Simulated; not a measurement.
# Calculated records

```
H3ClO (R3m): relaxing the cell for a phonon run
1.0
     2.36892    1.36770    3.25637
    -2.36892    1.36770    3.25637
     0.00000   -2.73540    3.25637
H Cl O
3 1 1
Direct
  0.65053 0.29595 0.29595
  0.29595 0.65053 0.29595
  0.29595 0.29595 0.65053
  0.01211 0.01211 0.01211
  0.44946 0.44946 0.44946
# method: DFT PBEsol, scalar-relativistic, plane waves, norm-conserving pseudopotentials
# program: unnamed code
# settings of one run: cutoff 1142.88 eV, 6×6×6 k-mesh, fixed occupations
# cost: 4 runs, 2 min in all on 4 threads of Arm Neoverse N1, shared host (the runs of this entry)
# notes: Molecules or layers are held here by dispersion, which a functional without a dispersion term lacks, so the volume and the soft modes are poorly fixed (LDA binds such crystals far too tightly, GGAs too loosely).
# space group after relaxation (within 0.01 Å): R3m
# lattice constant a: 4.738 Å
# lattice constant b: 4.738 Å
# lattice constant c: 9.769 Å
# volume per atom: 12.7 Å³
# gap on the k-mesh: 5.53 eV
```

[Logs are printed without paths, hosts, clocks, repeated set-up lines and the standing remarks that a program may print on its own settings, such as how far it seeks lower states.]

[Hosts, paths, dates, database ids (printed as entryN), source tags and the programs' standing remarks are cut or masked in the printed files.]
